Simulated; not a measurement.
## ZnSe (Stilleite, F-43m): ε∞ along the axis against strain, fitted and tested on a withheld row

System: ZnSe (Stilleite, F-43m), 1 Zn and 1 Se in the cell. From the study “ZnSe (Stilleite, F-43m): modes against uniaxial strain along [001]”.

Method: DFT PBE, scalar-relativistic, plane waves, PAW; PAW set soft_1. Settings shared by all rows: cutoff 420 eV. Only the zone centre was solved, so an instability at another wavevector cannot show here.

Stress is positive in compression; energies are extrapolated to zero smearing, and E0 is that at rest; the edges not held and the atoms are relaxed in each cell.

Computed values, one withheld:

```tsv
strain (%)	ε∞ along the axis
-4	7.2353
-3	7.2605
-2	7.2898
-1	7.3236
0	7.3617
1	7.4045
2	7.4516
3	7.5032
4	?
```

Q: Fit the rows given and predict the ε∞ along the axis at strain = 4 %.

**Law.** No simple law fixes how ε∞ follows the strain; it is smooth while the state stays the same, so a cubic is fitted. In symbols, ε∞ = c0 + c1 x + c2 x² + c3 x³, x in %.

**Fit.** Least squares on 8 rows gives c0 = 7.36179, c1 = 0.04041, c2 = 0.0022253 and c3 = 6.5657e-6.

```tsv
strain (%)	computed	fit	computed − fit
-4	7.2353	7.23533	-0.00003
-3	7.2605	7.26041	0.00009
-2	7.2898	7.28982	-0.00002
-1	7.3236	7.32360	0.00000
0	7.3617	7.36179	-0.00009
1	7.4045	7.40443	0.00007
2	7.4516	7.45156	0.00004
3	7.5032	7.50322	-0.00002
```

At zero strain ε∞ changes by 0.549 % for each percent of strain.

**Prediction.** At strain = 4 % the law predicts 7.55946. The computed value is 7.5594, within one unit of its last digit of the prediction. The row lies beyond the fitted rows, so this is an extrapolation. The miss is of the size of the rounding of the printed values.

Wall times in the study that this comes from, which may hold more runs than are used here (PBE, ZnSe, 2 atoms, cutoff 420 eV), all on 4 threads of Arm Neoverse V2, shared host:

| run | k-mesh | runs | wall time |
| --- | --- | --- | --- |
| cell relaxation | 8×8×8 | 1 | 2.7 s |
| cell relaxation | 12×12×12 | 9 | 3.3 to 14 s each |
| DFPT phonons | 12×12×12 | 9 | 47 s to 3.1 min each |

[Logs are printed without paths, hosts, clocks, repeated set-up lines and the standing remarks that a program may print on its own settings, such as how far it seeks lower states.]

[Hosts, paths, dates, database ids (printed as entryN), source tags and the programs' standing remarks are cut or masked in the printed files.]
